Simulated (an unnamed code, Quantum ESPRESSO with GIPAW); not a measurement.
# CaZnF4: working out the 43Ca quadrupolar coupling

A plane-wave PAW calculation (PBEsol, the unnamed code) gives this electric field gradient, in 10²¹ V/m² and Cartesian axes, at one Ca site of CaZnF4 (atom 3; CaF8; site symmetry -4):

```
      0.3036        0.0000        0.0000
      0.0000        0.3036        0.0000
      0.0000        0.0000       -0.6071
```

43Ca has spin 7/2, Q = -0.0408 barn and |γ|/2π = 2.8689 MHz/T. The cell is the I4_1/a form of a database entry, atoms relaxed, static and at 0 K. 

**Task.** Find C_Q, η_Q and ν_Q, and the shift and width of the central transition under fast MAS at 14.1 T and 16.4 T.

1. The tensor is symmetric and traceless. Its eigenvalues, ordered by size, are V_xx = 0.3036, V_yy = 0.3036 and V_zz = -0.6071.

2. η_Q = (V_xx − V_yy)/V_zz = 0.000.

3. C_Q = eQV_zz/h. One unit of 10²¹ V/m² with one barn gives 24.18 MHz, so C_Q = 24.18 × −0.0408 × −0.6071 = 0.599 MHz. A spectrum shows its size, not its sign.

4. ν_Q = 3C_Q/[2I(2I−1)] = 0.043 MHz in size, and P_Q = |C_Q|√(1 + η²/3) = 0.599 MHz.

5. The resonances lie at ν0 = 40.45 and 47.05 MHz, so ν_Q/ν0 is 0.001 at most and second order holds. The centre of gravity moves by δ_Q = −(3/40)(P_Q/ν0)² F × 10⁶ ppm, with F = [I(I+1) − 3/4]/[I²(2I−1)²] = 0.03401: -0.559 ppm at 14.1 T and -0.413 ppm at 16.4 T.

6. Summing the second-order term over orientations gives a full width of 1.20 ppm (0.048 kHz) and 0.886 ppm (0.042 kHz). In ppm both fall as 1/B²: (14.1/16.4)² = 0.739. The spinning rate must pass the static width for this shape to show cleanly.

Cost of the run (unnamed code, SCF and fields at the nuclei, PBEsol, CaZnF4, 12 atoms, k-mesh 5×5×5, cutoff 420 eV): 3.5 s of wall time on 4 threads of Arm Neoverse V2, shared host.

[Banner, clock, file and message-heading lines were taken out of the pw.x and gipaw.x logs.]

[Logs are printed without paths, hosts, clocks, repeated set-up lines and the standing remarks that a program may print on its own settings, such as how far it seeks lower states.]

[Hosts, paths, dates, database ids (printed as entryN), source tags and the programs' standing remarks are cut or masked in the printed files.]

[This study's Quantum ESPRESSO runs used a patched development version (8.0dev).]
